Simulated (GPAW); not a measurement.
# Core-hole calculation of the O K edge in LiMnO2 (C2/m), part 3 of 3

What does one-electron theory with a core hole give for the O K edge of LiMnO2 (C2/m)?

GPAW 26.7.0; X-ray absorption from dipole matrix elements to empty bands, plane-wave PAW LDA+U.

So far. Step 5 (Spectrum with FCH, O atom 3): Main maxima below 24 eV (height): 0.2 eV (0.94), 2.8 eV (1.24), 7.1 eV (2.05) and 9.9 eV (2.23).  Step 5 (Spectrum with FCH, O atom 3): The hole costs E(hole) − E(ground) = 518.99 eV, and the lowest empty level of the hole cell on the spectrum's mesh lies at 6.21 eV, which puts the zero at 525.20 eV.

### 6. Excitation energy, O atom 3

Level of this step: plane-wave PAW DFT, LDA+U, self-consistent field (GPAW).

With the excited electron kept in the cell the system stays neutral, and the energy difference is an excitation energy by itself. In a small cell that electron takes up a good share of the lowest empty band, or all of one, which shifts the value from the true onset.

Changed against the first core-hole run: core hole to XCH, with the smearing that suits a partly filled band.

The input, scf.py:

```python
import numpy as np
from ase import Atoms
from ase.parallel import parprint, paropen
from gpaw import GPAW, PW, FermiDirac, Mixer, MixerDif, setup_paths
from gpaw.test import gen
setup_paths.insert(0, '.')
gen('O', name='fch1s', xcname='LDA', corehole=(1, 0, 1), write_xml=True)
from gpaw.mpi import world
world.barrier()

atoms = Atoms('Mn8O16Li8',
    cell=[[-0.35268205, 4.21481173, -4.80625565],
     [5.08805926, -1.40493724, -4.80625565],
     [-5.79342335, -1.40493724, -4.80625565]],
    scaled_positions=[[0, 0, 0],
     [0, 0.5, 0.5],
     [0.5, 0.25, 0.25],
     [0.5, 0.75, 0.75],
     [0.75, 0.875, 0.375],
     [0.75, 0.375, 0.875],
     [0.25, 0.125, 0.625],
     [0.25, 0.625, 0.125],
     [0.80844134, 0.15791713, 0.2674069],
     [0.80844134, 0.65791713, 0.7674069],
     [0.30844134, 0.40791713, 0.5174069],
     [0.30844134, 0.90791713, 0.0174069],
     [0.55844134, 0.53291713, 0.1424069],
     [0.55844134, 0.03291713, 0.6424069],
     [0.05844134, 0.78291713, 0.3924069],
     [0.05844134, 0.28291713, 0.8924069],
     [0.94155866, 0.21708287, 0.6075931],
     [0.94155866, 0.71708287, 0.1075931],
     [0.44155866, 0.46708287, 0.8575931],
     [0.44155866, 0.96708287, 0.3575931],
     [0.69155866, 0.59208287, 0.4825931],
     [0.69155866, 0.09208287, 0.9825931],
     [0.19155865, 0.84208287, 0.7325931],
     [0.19155865, 0.34208287, 0.2325931],
     [0.875, 0.9375, 0.6875],
     [0.875, 0.4375, 0.1875],
     [0.375, 0.1875, 0.9375],
     [0.375, 0.6875, 0.4375],
     [0.625, 0.8125, 0.0625],
     [0.625, 0.3125, 0.5625],
     [0.125, 0.0625, 0.3125],
     [0.125, 0.5625, 0.8125]],
    magmoms=[4.0, 4.0, 4.0, 4.0, -4.0, -4.0, -4.0, -4.0, 0.0, 0.0, 0.0, 0.0, 0.0, 0.0, 0.0, 0.0, 0.0, 0.0, 0.0, 0.0, 0.0, 0.0, 0.0, 0.0, 0.0, 0.0, 0.0, 0.0, 0.0, 0.0, 0.0, 0.0],
    pbc=True)
atoms.calc = calc = GPAW(legacy_gpaw=True, mode=PW(500, force_complex_dtype=True), xc='LDA', setups={'Mn': ':d,4', 8: 'fch1s'},
    kpts={'size': (2, 2, 2), 'gamma': True}, occupations=FermiDirac(0.04),
    charge=-1, mixer=MixerDif(0.05, 8, 50), maxiter=150,
    convergence={'density': 0.0001, 'eigenstates': 1e-6}, txt='scf.txt')
energy = atoms.get_potential_energy() + calc.get_reference_energy()
ef = calc.get_fermi_level()
out = dict(energy=energy, fermi=ef, forces=atoms.get_forces().tolist(), magmoms=atoms.get_magnetic_moments().tolist())
parprint(f'all-electron energy {energy:.4f} eV, Fermi level {ef:.4f} eV')
ev = np.array([[calc.get_eigenvalues(k, s) for k in range(len(calc.get_ibz_k_points()))] for s in range(calc.get_number_of_spins())])
out['homo'], out['lumo'], out['counts'] = ev[ev < ef].max(), ev[ev > ef].min(), sorted(set((ev < ef).sum((0, 2)).tolist()))
out['filled'] = (ev[:, 0] < ef).sum(1).tolist()
import json
with paropen('out.json', 'w') as f:
    json.dump(out, f)
```

Run with:

```bash
> OMP_NUM_THREADS=1 mpirun -n 4 gpaw python scf.py
```

Numbers of over 12 decimals in the logs are rounded to 6 here.

The program printed:

```text
Input parameters:
  charge: -1
  convergence: {density: 0.0001,
                eigenstates: 1e-06}
  kpts: {gamma: True,
         size: (2, 2, 2)}
  maxiter: 150
  mixer: {backend: pulay,
          beta: 0.05,
          method: difference,
          nmaxold: 8,
          weight: 50}
  mode: {ecut: 500.0,
         force_complex_dtype: True,
         name: pw}
  occupations: {fixmagmom: False,
                name: fermi-dirac,
                width: 0.04}
  setups: {8: fch1s,
           Mn: :d,4}

Initialize ...

[... PAW data sets ...]

Reference energy: -285136.508526  # eV

[...]
iter: 148  -262.711738   -4.09  -3.00    +0.9303
iter: 149  -262.723032   -3.66  -3.16    +0.9119
iter: 150  -262.734495c  -3.74  -3.18    +0.8954

Did not converge!

Here are some tips:

1) Make sure the geometry and spin-state is physically sound.
2) Use less aggressive density mixing.
3) Solve the eigenvalue problem more accurately at each scf-step.
4) Use a smoother distribution function for the occupation numbers.
5) Try adding more empty states.
6) Use enough k-points.
7) Don't let your structure optimization algorithm take too large steps.
8) Solve the Poisson equation more accurately.
9) Better initial guess for the wave functions.

See details here:

Errorcode: 42
```

No converged result was reached; the numbers in the log don't describe the system.

The iterations didn't settle within their limit, so this step gives no result.

### 7. With and without the hole

Both curves are counted from their own zero, so only the shift of weight within the empty states shows.

```
E (eV)  no hole   FCH
  -2.0     0.00  0.00
  -1.0     0.01  0.01
   0.0     1.11  0.86
   1.0     0.65  0.42
   2.0     1.32  1.10
   3.0     1.14  1.17
   4.0     0.10  0.18
   5.0     0.37  0.23
   6.0     0.86  1.29
   7.0     1.17  2.05
   8.0     1.40  1.99
   9.0     1.61  2.08
  10.0     2.23  2.22
  11.0     2.25  1.77
  12.0     1.54  1.07
  13.0     1.03  0.72
  14.0     0.82  0.61
  15.0     0.66  0.55
  16.0     0.51  0.48
  17.0     0.51  0.46
  18.0     0.52  0.48
  19.0     0.43  0.45
  20.0     0.35  0.39
  21.0     0.36  0.39
  22.0     0.41  0.47
  23.0     0.44  0.58
  24.0     0.46  0.66
  25.0     0.48  0.71
  26.0     0.55  0.81
  27.0     0.71  1.00
  28.0     0.90  1.23
  29.0     1.05  1.35
  30.0     1.09  1.33
  31.0     1.03  1.20
  32.0     0.91  1.03
```

With each curve scaled to its own mean, the area from −2 to 6 eV with the hole is 4.4 against 5.0, and the centre of weight from −1 to 20 eV moves by -0.2 eV (first and strongest maxima below 20 eV: 0.3 eV (1.33), 2.3 eV (1.41) and 10.5 eV (2.39) without the hole, 0.2 eV (0.94), 2.8 eV (1.24), 7.1 eV (2.05) and 9.9 eV (2.23) with it): the weight at the onset falls, probably as the absorber's own filled states drop away from the neighbours' empty ones and mix less with them.

### 8. Outcome

```yaml
absorber_and_edge: O K, atom 3 of the ground-state input (counted from 1)
surroundings: 2 Mn at 1.92 Å, 2 Li at 2.09 Å, 1 Li at 2.26 Å and 1 Mn at 2.33 Å (distorted octahedral, site symmetry m)
highest_intensity_below_16_ev: 9.9 eV above the zero, height 2.23
photon_energy_of_the_zero_spin_polarised_hole_raw: 525.2 eV (LDA puts this hole about 4 eV below PBE, itself good to a few eV)
```

In words: The O K edge of atom 3, with 2 Mn at 1.92 Å, 2 Li at 2.09 Å, 1 Li at 2.26 Å and 1 Mn at 2.33 Å (distorted octahedral, site symmetry m), has its highest intensity of the first 16 eV at 9.9 eV above the zero, near 535 eV in photon energy (LDA puts this hole about 4 eV below PBE, itself good to a few eV), 2.2 times the mean level of the first 20 eV (Gaussian full width 0.9 eV up to 4 eV, rising linearly to 3.5 eV at 25 eV). With each curve scaled to its own mean, the area from −2 to 6 eV with the hole is 4.4 against 5.0, and the centre of weight from −1 to 20 eV moves by -0.2 eV (first and strongest maxima below 20 eV: 0.3 eV (1.33), 2.3 eV (1.41) and 10.5 eV (2.39) without the hole, 0.2 eV (0.94), 2.8 eV (1.24), 7.1 eV (2.05) and 9.9 eV (2.23) with it): the weight at the onset falls, probably as the absorber's own filled states drop away from the neighbours' empty ones and mix less with them. At the O K edge of atom 3 polarisation matters most near 10.2 eV, where the curves differ by 1.5 on this scale. The same cell was also set up in Quantum ESPRESSO; that part failed, was judged unsound or used a data set known to give false states; its runs are listed without their results. The hole lies in one spin channel, while the script sums the empty states of both and takes the lower zero; where the two channels are split, this blurs and shifts the curve. The spins start antiferromagnetically in a simple order, which needn't be the measured one; gap and edge can depend on it. The holes are only 6.4 Å apart, so the shape is probably not converged with cell size; no larger cell was run here. The mesh is coarse (0.46 Å⁻¹ between points), so small maxima may be mesh ripples. The structure is a computed Materials Project entry and may be a hypothetical form.

[Banner, clock and machine lines of the logs are left out without a mark of their own.]

[Logs are printed without paths, hosts, clocks, repeated set-up lines and the standing remarks that a program may print on its own settings, such as how far it seeks lower states.]

[Hosts, paths, dates, database ids (printed as entryN), source tags and the programs' standing remarks are cut or masked in the printed files.]

[Lists of maxima count a maximum above −3 eV only where it reaches 4 % of the highest in the window and stands out from its surroundings by 2 % of it (1.5 % where it reaches 55 %); shoulders and weaker maxima are passed over, and of the rest the first, up to two pre-edge ones and the few strongest are named.]
